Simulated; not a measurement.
# V_C (+1) in a 64-atom cell of SiC (F-43m), part 2 of 2

Wanted: the geometry of V_C at charge +1 in SiC (F-43m), and the states that it brings. We take a cell of 64 host atoms with 1 C taken out.

Plane-wave PAW DFT, r2SCAN; relaxation and single points of a defect supercell at fixed charge in a uniform background.

So far: The structure; Relaxing the atoms, r2SCAN.

## Step 3: Single point

Level of this step: plane-wave PAW DFT, r2SCAN; single point of a charged defect supercell on the structure relaxed with r2SCAN; PAW set soft_1.

Defect states can disperse in a cell of this size, so the energy is taken again at a 2×2×2 shifted mesh, on the relaxed structure. This run also reports how far each state near the gap is spread, and the spin density at the nuclei.

The sampling is now a 2×2×2 shifted mesh.

File qp1_M1.point/input.yaml:

```yaml
crystal:
  checkpoint: "../qp1_M1.relax.run"
  host: checkpoint
total_charge: 1
basis:
  ecutwfc: 500
  xc_grid: 2
hamiltonian:
  xc: r2scan
  pseudopotentials: { kind: paw, paw: { folder: soft_1 } }
kpoints:
  mp_grid: { grid: [2, 2, 2], shift: [0.5, 0.5, 0.5] }
magnetization:
  spin_polarized: true
  initial_magnetization: 1
  spin_locking: { lock_magnetization: hard }
scf:
  occupations: { method: fermi_dirac, width: 0.01 }
  max_iter: 80
output:
  forces: true
  eigenvalues: true
  charged_corrections:
    epsilon: 7.06
    static_epsilon: 10.43
    defect_position: [0.375, 0.375, 0.375]
  eigenstates: { localisation: true }
  populations: true
  efg: {}
checkpoint:
  read: "../qp1_M1.relax.run"
  write: "../qp1_M1.point.run"
  compress: false
  write_wavefunctions: false
  write_every: 100000
```

Launch:

```sh
$ dft run input.yaml --threads 8 --pin off --max-ram 15073MiB --backend cpu --events-out ev --progress --plain --runs-dir out
```

Numbers of over 12 decimals in the logs are rounded to 6 here.

The log of the run:

```text
[...]
Warning: at least one further symmetry operation maps every atom of the structure, as the run holds it, onto an atom to within 3.30e-5 (fractional), and is not used: no operation is sought that the atoms, as the run holds them, miss by more than 2.00e-5, [...]
[...]
crystal.checkpoint: the structure is that of <dir>, a `relax` run, at its step 8: its result, under r2scan at a charge of 1 e; 63 atoms read, 0 with a starting moment; crystal.structure_sha256 for this input is
[...]
Crystal: 63 atoms, lattice volume = 661.501 Å³
Basis set: ecut = 500 eV, 16831 PW (Γ), exchange–correlation on 128×128×128 points (8 copies of the dense FFT grid, shifted against one another)
Bands: 189, of which v1, the nominal top of the filled ones, is band 126 counted from 1 (125 counted from 0)
Symmetry: 1 space group operations
[...]
k-points: 4 of 8 (time reversal used)
[...]
Stability of the state it starts from, as read at its close in the collinear treatment: not read, because the mixer in use, unlike msr1, does not test its closes by its own steps (another_mixer); its run was given moments
Starting moments: Σ|m| = 1 μB on 63 of 63 sites; this step starts from the density that it was given
[...]
SCF iter  12: F=-28276.830093 eV  HF=-28276.830093 eV  |F-HF|=1.73e-9  |Δ(HF+E_count)|=   1.91e-8  Δρ=6.70e-7 (↑6.70e-7 ↓5.99e-7)  dr2=8.39e-9  dr2_τ=3.24e-11  dr2_m=2.32e-10  M=1.000 μB ∫|m|=1.106 μB  ethr=1.60e-11  ⟨swp⟩=4.0  Hψ=4254  notcnv=0
SCF 1 converged in 12 iterations: F = -28276.830093 eV  dr2 = 8.39e-9
[...]
this state was not tested for a lower state beside it, because the mixer in use, unlike msr1, does not test its closes by its own steps (another_mixer; see scf.mixing.algorithm and scf.lower_state_search)
SCF converged after 12 iterations
Magnetization: 1.0000 μB (126.0000 up, 125.0000 down)
Absolute magnetization: 1.1089 μB (∫|ρ↑−ρ↓|, with the PAW one-centre terms)
[...]
Per-site moments (μB) at R_I (Å): [(0.000186388, 0.777163), (0.000657359, 0.775791), (0.000654639, 0.775812), [... 60 left out ...]
Free energy (F): -28276.830093 eV
[...]
Internal energy: -28276.830093 eV  (E = F + TS)
E sigma→0 (E₀):  -28276.830093 eV
Entropy (-TS):   -0.000000 eV (-0.000 meV/atom)
Fermi energy:    11.141785 (↑ 11.141786, ↓ 10.155203) eV
[...]
--- Forces (eV/Å), atoms counted from 1 ---
  atom   1  Si    -0.02810470    -0.02862353     0.02901659
  atom   2  Si    -0.07215740    -0.02980885     0.03062854
  [... 8 atoms left out ...]
  atom  11  Si     0.07859013     0.21509618    -0.07941938
  [... 1 atom left out ...]
  atom  13  C     -0.05514355     0.11146560     0.05861359
  atom  14  C     -0.05793010     0.11276619     0.05328627
  [... 3 atoms left out ...]
  atom  18  Si     0.07815483     0.07955981    -0.21548638
  [... 1 atom left out ...]
  atom  20  C     -0.05471583    -0.05864585    -0.11225456
  [... 1 atom left out ...]
  atom  22  C     -0.05745344    -0.05616412    -0.11366092
  [... 10 atoms left out ...]
  atom  33  Si     0.21513725     0.07722014    -0.07922030
  [... 2 atoms left out ...]
  atom  36  C      0.11341254    -0.05755275     0.05481910
  atom  37  C      0.11197434    -0.05458511     0.05902703
  [... 18 atoms left out ...]
  atom  56  Si     0.00841049     0.01017933    -0.00792510
  [... 7 atoms left out ...]
  max |Σ_I F_I| component: 3.67e-3 eV/Å
--- PAW observables at the nuclei: V_zz in 10²¹ V/m², potentials from the cell's mean, atoms counted from 1 ---
  [... 20 lines on atoms farther from the defect left out ...]
  atom  11  Si V_zz =    +6.435262   η = 0.1051   by run symmetry: allowed
            electrostatic potential = -1360.878681 V   contact ρ = 12853.141883 e/Å³   contact ρ_s (e/Å³): all electrons +0.854127, valence +0.829378
  [... 2 lines on atoms farther from the defect left out ...]
  atom  13  C  V_zz =    +0.870825   η = 0.4076   by run symmetry: allowed
[...]
atom  14  C  V_zz =    +0.871448   η = 0.4077   by run symmetry: allowed
[...]
atom  18  Si V_zz =    +6.432346   η = 0.1055   by run symmetry: allowed
[...]
atom  20  C  V_zz =    +0.871644   η = 0.4073   by run symmetry: allowed
[...]
atom  22  C  V_zz =    +0.871534   η = 0.4069   by run symmetry: allowed
[...]
atom  33  Si V_zz =    +6.433311   η = 0.1046   by run symmetry: allowed
[...]
atom  36  C  V_zz =    +0.871102   η = 0.4065   by run symmetry: allowed
[...]
atom  37  C  V_zz =    +0.871383   η = 0.4076   by run symmetry: allowed
[...]
atom  56  Si V_zz =    +3.648799   η = 0.0010   by run symmetry: allowed
[...]
--- Charged-cell corrections in eV (Makov–Payne, q = +1.000 e, ε = 7.060 of the electrons, 10.430 with the ions) ---
[...]
E_corr1          = +0.332082  (monopole, q²α_M/2εL)
  F Makov-Payne    = n/a  (the rows are of the electrons' constant alone; dft place-levels tells what screens the charge)
[...]
--- Band table (eV; the first three rows and the last of 8) ---
[...]
[... further k-points left out ...]
--- Löwdin populations: 63 sites ---
  site symbol       q [e]    m [muB]
     0     Si      2.9351     0.0015
     1     Si      2.9273     0.0013
  [... 8 atoms left out ...]
    10     Si      3.1579     0.1061
  [... 1 atom left out ...]
    12      C      4.9347     0.0016
    13      C      4.9347     0.0016
  [... 3 atoms left out ...]
    17     Si      3.1580     0.1060
  [... 1 atom left out ...]
    19      C      4.9348     0.0016
  [... 1 atom left out ...]
    21      C      4.9347     0.0016
  [... 10 atoms left out ...]
    32     Si      3.1580     0.1060
  [... 2 atoms left out ...]
    35      C      4.9348     0.0016
    36      C      4.9347     0.0016
  [... 18 atoms left out ...]
    55     Si      3.2334     0.3793
  [... 7 atoms left out ...]
  spilling = 0.010153 (of n_electrons = 251.000000)
```

Elapsed: 2.5 min, on 8 threads of Arm Neoverse N1, shared host; peak memory 5.7 GiB.

Under r2SCAN at a 2×2×2 shifted mesh the largest force component on this structure is 0.22 eV/Å, so it isn't at rest in these settings.

States next to the filling edge at the first k-point, on the run's own zero (eigenstates.tsv). The participation number counts the atoms that a state is spread over, of 63; bands count from 0.

```
spin  band  energy (eV)  occupation  participation  largest share on  share
down   119        8.485        1.00           31.7               C63   0.10
down   120        8.485        1.00           31.7               C63   0.10
down   121        8.547        1.00           28.4              Si11   0.08
down   122        8.630        1.00           43.3               C31   0.03
down   123        8.905        1.00           43.2               C15   0.04
down   124        8.905        1.00           43.2               C39   0.04
down   125       11.480        0.00           12.6              Si56   0.25
down   126       11.823        0.00           27.4              Si11   0.11
down   127       11.823        0.00           27.4              Si18   0.11
down   128       12.128        0.00           28.9              Si18   0.11
down   129       12.128        0.00           29.0              Si33   0.12
  up   120        8.473        1.00           31.2               C63   0.10
  up   121        8.474        1.00           31.2               C63   0.10
  up   122        8.626        1.00           43.3               C31   0.03
  up   123        8.893        1.00           43.1               C15   0.04
  up   124        8.893        1.00           43.1               C39   0.04
  up   125       10.716        1.00            8.2              Si56   0.31
  up   126       11.584        0.00           12.4              Si33   0.21
  up   127       11.585        0.00           12.5              Si18   0.22
  up   128       12.019        0.00           51.9              Si33   0.06
  up   129       12.019        0.00           51.9              Si18   0.05
  up   130       12.126        0.00           57.8              Si56   0.04
```

Under r2SCAN at the first k-point of a 2×2×2 shifted mesh, the highest filled state is spin up, spread over 8 of 63 atoms, and the lowest empty one, 0.76 eV above it, is spin down, spread over 13 of 63 atoms.

Löwdin populations of the atoms near the centre, and their excess over far atoms of the same element, which can also hold differences between inequivalent host sites (the log counts sites from 0):

```
atom  distance from the centre (Å)  electrons  excess
Si18                          1.93      3.158   0.221
Si33                          1.93      3.158   0.221
Si11                          1.93      3.158   0.221
Si56                          2.00      3.233   0.296
 C22                          3.05      4.935  -0.027
 C37                          3.05      4.935  -0.027
 C20                          3.05      4.935  -0.027
 C36                          3.05      4.935  -0.027
```

The largest moments in the atoms' spheres: Si56 0.08, Si11 0.02, Si18 0.02, Si33 0.02, C45 0.01, C52 0.01 μB.

Contact couplings A = (2/3) μ0 ge μB gN μN ρs / (2S h), for each element's most abundant magnetic isotope:

```
atom  isotope  distance from the centre (Å)  contact spin density (e/Å³)  A (MHz)
Si56     29Si                          2.00                         2.62   -344.6
Si11     29Si                          1.93                        0.854   -112.5
Si18     29Si                          1.93                        0.854   -112.5
Si33     29Si                          1.93                        0.854   -112.5
 C47      13C                          6.16                        0.186     31.0
 C55      13C                          6.16                        0.186     31.0
 C31      13C                          6.16                        0.186     31.0
Si59     29Si                          4.76                        0.221    -29.1
Si57     29Si                          4.76                        0.221    -29.1
Si58     29Si                          4.76                        0.221    -29.0
```

From the caveats of place-levels on the r2SCAN run of this state at a 2×2×2 shifted mesh, each cut to its opening words:

- charge +1 (1 μB): it parts from the run at its places by a charge that spreads by about 1.9 Å along one vector (1.5 Å or more is wide), by the spins about the atoms, where the [...]
- charge +1 (1 μB): the host's ions (past the first shell or, of a walk that freed a part, those that it held) aren't shown at rest: they stand up to 0.033 Å off their sites, 0.43 [...]
- charge +1 (1 μB): flagged: stability check not made

## Step 4: Results

| Quantity | Value |
| --- | --- |
| charge | +1 |
| total moment | 1.00 μB, locked in the input |
| energy gained in the first finished relaxation of this state as set up | 2.21 eV, from the randomly displaced start |
| largest displacement from the ideal sites | 0.11 Å |
| atoms nearest to the centre | Si 1.93, Si 1.93, Si 1.93, Si 2.00, C 3.05, C 3.05, C 3.05, C 3.05, C 3.05, C 3.05, C 3.10, C 3.10, C 3.10, C 3.10 Å |
| correction by place-levels, image charge and alignment (r2SCAN) | 0.04 eV |
| highest filled state at the first k-point | spin up, spread over 8 of 63 atoms |
| lowest empty state at the first k-point | 0.76 eV above it, spin down, spread over 13 of 63 atoms |

In words: At charge +1 the cell relaxes by 2.21 eV from its start (a figure that depends in part on that start) in its first finished relaxation; after the last one (r2SCAN) atoms stand up to 0.11 Å from the ideal sites; at the first k-point the highest filled state is spread over 8 of 63 atoms and the lowest empty one lies 0.76 eV above it. place-levels (r2SCAN) holds charge +1 at 1 μB (lowest) and 3 μB (2.08 eV over the lowest), and puts (+2/+1) at 1.38 eV and (+1/0) at 1.51 eV above the valence top, with a gap of 1.69 eV. The energy fell by 2.214 eV from the randomly displaced start; against the sites as typed, Si56 ends farthest off, by 0.11 Å, once the mean shift is taken out. Against a neutral run at the same places, place-levels reads the difference in charge as wide (1.93 Å where it is widest against the cell, wide from 1.51 Å); the carrier so read can be that of either run. Limits: the images are only 8.7 Å apart; r2SCAN makes the gap too small and tends to spread out bound carriers; force components of up to 0.22 eV/Å remain in a run at the final settings.

[Logs are printed without paths, hosts, clocks, repeated set-up lines and the standing remarks that a program may print on its own settings, such as how far it seeks lower states.]

[Hosts, paths, dates, database ids (printed as entryN), source tags and the programs' standing remarks are cut or masked in the printed files.]

[A defect's name tells the site on which it was built; relaxed atoms can leave that site.]

[For some hosts the program warned that the k-mesh of the response run may be too coarse for force constants and the static dielectric constant; such warnings are not shown here.]
